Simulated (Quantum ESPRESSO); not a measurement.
# TePb (Fm-3m): potentials for phonons, part 3 of 3

Wanted: the same phonon run on TePb (Fm-3m) at several levels.

Quantum ESPRESSO 7.5; DFT LDA, scalar-relativistic, plane waves, GBRV ultrasoft pseudopotentials.

So far. Step 6 (Modes with the sum rule): The rule also moves an optical mode by 0.3 cm⁻¹. Step 7 (The LO-TO splitting (1 0 0)): The field moves one mode, from 33 to 95 cm⁻¹; the others stay.

## (9) Self-consistent run for the response, LDA, JTH PAW

Level of this step: DFT LDA, scalar-relativistic, plane waves, JTH PAW pseudopotentials (Quantum ESPRESSO).

File scf.in:

```
&control
   calculation = 'scf'
   prefix = 'x'
   outdir = './tmp'
   pseudo_dir = './pseudo'
   tprnfor = .true.
   tstress = .true.
/
&system
   ibrav = 0
   nat = 2
   ntyp = 2
   ecutwfc = 40.0
   ecutrho = 200.0
   occupations = 'fixed'
   nbnd = 12
/
&electrons
   conv_thr = 1.0d-12
   mixing_beta = 0.7
   electron_maxstep = 100
/
ATOMIC_SPECIES
 Te    127.6000  Te.upf
 Pb    207.2000  Pb.upf
CELL_PARAMETERS angstrom
     0.000000000    3.184848630    3.184848630
     3.184848630    0.000000000    3.184848630
     3.184848630    3.184848630    0.000000000
ATOMIC_POSITIONS crystal
 Te     0.500000000   0.500000000   0.500000000
 Pb     0.000000000   0.000000000   0.000000000
K_POINTS automatic
 6 6 6 0 0 0
```

The run is started by

```console
OMP_NUM_THREADS=1 mpirun -n 4 pw.x -nk 4 -in scf.in > scf.out
```

The log of the run:

```text
[banners, grids, parts of the stress and lines that vanish by symmetry left out]
[banner, memory and clock lines left out]
Program PWSCF v.7.5

[...]
kinetic-energy cutoff     =      40.0000  Ry
     charge density cutoff     =     200.0000  Ry
     scf convergence threshold =      1.0E-12
[...]
Exchange-correlation= SLA PW NOGX NOGC
                           (   1   4   0   0   0   0   0)
[...]
48 Sym. Ops., with inversion, found
[...]
number of k points=    16
[...]
End of self-consistent calculation
[...]
highest occupied, lowest unoccupied level (ev):     7.3984    7.9317
!    total energy              =   -1199.55464158 Ry
[...]
convergence has been achieved in  13 iterations
[...]
atom    1 type  1   force =    -0.00000000   -0.00000000    0.00000000
     atom    2 type  2   force =    -0.00000000   -0.00000000    0.00000000
     Total force =     0.000000     Total SCF correction =     0.000000
[...]
total   stress  (Ry/bohr**3)                   (kbar)     P=        0.07
[...]
XML data file, charge density, pseudopotentials, collected wavefunctions
```

Wall time 4.8 s (4 MPI ranks of Arm Neoverse V1, shared host); 19 s of CPU time.

Read from the output:

```yaml
pressure: 0.007000 GPa
gap_on_the_k_mesh: 0.5333 eV
```

## (10) Zone-centre response, LDA, JTH PAW

It starts from a fresh copy of the ground state of step 9.

File ph.in:

```
phonons
&inputph
   prefix = 'x'
   outdir = './tmp'
   fildyn = 'g.dyn'
   tr2_ph = 1.0d-18
   epsil = .true.
/
0.000000000000 0.000000000000 0.000000000000
```

The run is started by

```console
OMP_NUM_THREADS=1 mpirun -n 4 ph.x -nk 4 -in ph.in > ph.out
```

The log of the run:

```text
[banners, grids, parts of the stress and lines that vanish by symmetry left out]
[banner, memory and clock lines left out]
Program PHONON v.7.5

[...]
Exchange-correlation= PW
                           (   1   4   0   0   0   0   0)
[...]
kinetic-energy cut-off    =      40.0000  Ry
     charge density cut-off    =     200.0000  Ry
     convergence threshold     =      1.0E-18
[...]
Exchange-correlation= PW
                           (   1   4   0   0   0   0   0)
[...]
q = (   0.0000000   0.0000000   0.0000000 )
     49 Sym.Ops. (with q -> -q+G )
     G cutoff =  367.0080  (  20827 G-vectors)     FFT grid: ( 40, 40, 40)
     G cutoff =  293.6064  (  15009 G-vectors)  smooth grid: ( 36, 36, 36)
     number of k points=    16
[...]
Mode symmetry, O_h (m-3m)  point group:
[...]
Dielectric constant
[...]
End of electric fields calculation
          Dielectric constant in cartesian axis
[...]
Ey  (       -0.00000       -5.72716        0.00000 )
      Ez  (       -0.00000        0.00000       -5.72716 )
           atom    2  Pb    Mean Z*:        5.63724
      Ex  (        5.63724       -0.00000        0.00000 )
      Ey  (       -0.00000        5.63724        0.00000 )
      Ez  (        0.00000        0.00000        5.63724 )
          Effective charges Sum: Mean:       -0.08991
[...]
Effective charges (d Force / dE) in cartesian axis with asr applied:
           atom    1  Te    Mean Z*:       -5.68220
[...]
atom    2  Pb    Mean Z*:        5.68220
[...]
q = (    0.000000000   0.000000000   0.000000000 )
[...]
freq (    1) =      -0.012588 [THz] =      -0.419887 [cm-1]
     freq (    2) =      -0.012588 [THz] =      -0.419887 [cm-1]
     freq (    3) =      -0.012588 [THz] =      -0.419887 [cm-1]
     freq (    4) =       1.025518 [THz] =      34.207593 [cm-1]
     freq (    5) =       1.025518 [THz] =      34.207593 [cm-1]
     freq (    6) =       1.025518 [THz] =      34.207593 [cm-1]
[...]
Mode symmetry, O_h (m-3m)  point group:
     freq (   1-   3) =         -0.4  [cm-1]   --> T_1u G_15  G_4- I
     freq (   4-   6) =         34.2  [cm-1]   --> T_1u G_15  G_4- I
```

Wall time 72 s (4 MPI ranks).

Read from the output:

- miss of the charge sum rule: 0.08992 e
- largest acoustic frequency at the zone centre before the sum rule: -0.42 cm⁻¹
- highest optical zone-centre mode (no LO-TO term): 34.21 cm⁻¹
- lowest optical zone-centre mode: 34.21 cm⁻¹
- mean high-frequency dielectric constant: 38.95
- largest Born charge in size (third of the trace): 5.727 e

Born charge (rows field, columns displacement), before the sum rule (e), principal values of the symmetric part by kind of site:

```
atom  atoms with these values    low  middle   high   mean
 Te1                        1  -5.73   -5.73  -5.73  -5.73
 Pb2                        1   5.64    5.64   5.64   5.64
```

In full for Pb2:

```
5.64 0.00 0.00
0.00 5.64 0.00
0.00 0.00 5.64
```

The acoustic modes at Γ come out as far as 0.4 cm⁻¹ from zero, where they should vanish, a small numerical error; the Born charges miss their sum rule by 0.090 e, too much: mesh or cutoff is short for the field response.

## (11) Modes with the sum rule, LDA, JTH PAW

File dynmat.in:

```
&input
   fildyn = 'g.dyn'
   asr = 'simple'
   fileig = 'dynmat.eig'
   lperm = .true.
/
```

The run is started by

```console
dynmat.x -in dynmat.in > dynmat.out
```

The log of the run:

```text
[banners, grids, parts of the stress and lines that vanish by symmetry left out]
[banner, memory and clock lines left out]
Program DYNMAT v.7.5

     Reading Dynamical Matrix from file g.dyn
     ...Force constants read
     ...epsilon and Z* read
     A direction for q was not specified:TO-LO splitting will be absent

     Polarizability (A^3 units)
     multiply by 0.073259 for Clausius-Mossotti correction
       195.122721    0.000000    0.000000
         0.000000  195.122721    0.000000
[...]
IR activities are in (D/A)^2/amu units

# mode   [cm-1]    [THz]      IR
    1      0.00    0.0000    0.0000
    2      0.00    0.0000    0.0000
    3      0.00    0.0000    0.0000
    4     34.21    1.0256    9.4329
    5     34.21    1.0256    9.4329
    6     34.21    1.0256    9.4329

Electronic dielectric permittivity tensor (relative, adimensional)
[...]
... with zone-center polar mode contributions
[...]
0.000000  305.016167    0.000000
         0.000000    0.000000  305.016167
```

The job ended after 0.46 s (1 thread).

This step gave:

```yaml
mean_static_dielectric_constant: 305.0
```

Unit eigenvectors of the mass-weighted matrix after the sum rule; no LO-TO term. The modes at Γ (shares of kinetic energy by element, %):

```
mode  frequency (cm⁻¹)  symmetry  Te %  Pb %
   1               0.0  acoustic    38    62
   2               0.0  acoustic    38    62
   3               0.0  acoustic    38    62
   4              34.2       T1u    62    38
   5              34.2       T1u    62    38
   6              34.2       T1u    62    38
```

With LDA and JTH PAW the highest optical mode lies at 34 cm⁻¹, +3.1 % from the first level, in a cell 0.2 % smaller.

## (12) Modes along a direction of q (0 0 1)

File dynmat.in:

```
&input
   fildyn = 'g.dyn'
   asr = 'simple'
   fileig = 'dynmat.eig'
   q(1) = 0.0
   q(2) = 0.0
   q(3) = 1.0
/
```

The run is started by

```console
dynmat.x -in dynmat.in > dynmat.out
```

The log of the run:

```text
[banner, memory and clock lines left out]
Program DYNMAT v.7.5

     Reading Dynamical Matrix from file g.dyn
     ...Force constants read
     ...epsilon and Z* read

     Polarizability (A^3 units)
     multiply by 0.073259 for Clausius-Mossotti correction
       195.122721    0.000000    0.000000
         0.000000  195.122721    0.000000
         0.000000    0.000000  195.122721

     IR activities are in (D/A)^2/amu units

# mode   [cm-1]    [THz]      IR
    1     -0.00   -0.0000    0.0000
    2      0.00    0.0000    0.0000
    3      0.00    0.0000    0.0000
    4     34.21    1.0256    9.4329
    5     34.21    1.0256    9.4329
    6     95.73    2.8700    9.4329
```

Run time: 0.46 s. Hardware: 1 thread.

This step gave:

| Item | Value |
| --- | --- |
| highest mode moved by the LO-TO term | 95.73 cm⁻¹ |

Zone-centre frequencies as printed; negative means imaginary. Modes:

```
mode  frequency (cm⁻¹)
   1                 0
   2                 0
   3                 0
   4             34.21
   5             34.21
   6             95.73
```

The field moves one mode, from 34 to 96 cm⁻¹; the others stay.

## (13) All levels side by side

Simple sum rule. Levels:

```
functional      potentials  ecutwfc (Ry)  k mesh  volume (Å³/atom)  pressure (GPa)  gap (eV)  optical mode 1 (cm⁻¹)  optical mode 2 (cm⁻¹)  optical mode 3 (cm⁻¹)  mean ε∞  CPU time (s)
       LDA  GBRV ultrasoft            40   6x6x6             32.38            0.01     0.531                  33.18                  33.18                  33.18    39.37         328.5
       LDA         JTH PAW            40   6x6x6              32.3            0.01     0.533                  34.21                  34.21                  34.21    38.95         307.5
```

## (14) Results

- space group after relaxation: Fm-3m
- volume per atom: 32.4 Å³
- gap on the k-mesh: 0.531 eV
- highest optical zone-centre mode (no LO-TO term): 33.2 cm⁻¹
- highest mode moved by the LO-TO term (probably not converged in the k mesh): 95.0 cm⁻¹
- mean high-frequency dielectric constant (probably not converged in the k mesh): 39.4
- largest Born charge in size (third of the trace) (probably not converged in the k mesh): 5.73 e
- mean static dielectric constant (probably not converged in the k mesh): 322.9
- imaginary optical modes at the zone centre, first level (no q mesh in this session): none
- highest listed optical mode, LDA with GBRV ultrasoft: 33.18 cm⁻¹
- highest listed optical mode, LDA with JTH PAW: 34.21 cm⁻¹

In words: Counted from their means, the levels span 0.2 % in volume and 3.1 % in the highest listed mode, with one functional throughout. Left out of this account: PBE with GBRV ultrasoft, since it is gradient-corrected and no frozen-mode check or second program bears its response out. What is said of the levels holds for those shown. At the LDA level the optical modes of TePb (Fm-3m) at the zone centre (no LO-TO term) lie at 33 cm⁻¹. Along the directions run, the highest mode that the macroscopic field moves lies at 95 cm⁻¹. Lattice motion raises the mean dielectric constant from 39.37 to 322.9. The Born charges miss their sum rule by 0.068 e, a sign that the k mesh or the cutoff is short for the field response. ε∞, the Born charges and what follows from them are probably not converged in the k mesh. The Lyddane-Sachs-Teller relation holds: (ωLO/ωTO)² is 8.20 and ε₀/ε∞ is 8.20. These are harmonic frequencies at zero temperature: anharmonic shifts and linewidths and thermal expansion are left out. Spin-orbit coupling is left out, which can matter for the heavy elements here. The LDA runs differ in the fit of the correlation energy, Perdew-Zunger in some and Perdew-Wang in others.

Comparison with the measured values:

| quantity | measured | LDA GBRV ultrasoft, Quantum ESPRESSO | LDA JTH, Quantum ESPRESSO |
| --- | --- | --- | --- |
| lattice constant a (Å) | 6.4397 | 6.374 (-1.0 %) | 6.370 (-1.1 %) |
| infrared mode, TO at Gamma (cm⁻¹) | 32 | 33 (+3.8 %) | 34 (+6.9 %) |

Measured values from arxiv:1709.02863 (2017) and arxiv:0808.3152 (2008).

How well it matches: The lattice constant a is off by -1.0 % at LDA GBRV ultrasoft, Quantum ESPRESSO: fair agreement. The infrared mode is off by +3.8 % at LDA GBRV ultrasoft, Quantum ESPRESSO: fair agreement. The grades are ours: good and fair within 0.7 and 1.5 % for the lattice constant a and 3 and 7 % for the infrared mode. For lattice constants and infrared mode the calculation has a static lattice, without zero-point motion or thermal expansion (measured at up to 300 K). Limits of convergence are named above.

[Host names and launcher messages were left out of these logs when they were recorded.]

[Logs are printed without paths, hosts, clocks, repeated set-up lines and the standing remarks that a program may print on its own settings, such as how far it seeks lower states.]

[Hosts, paths, dates, database ids (printed as entryN), source tags and the programs' standing remarks are cut or masked in the printed files.]
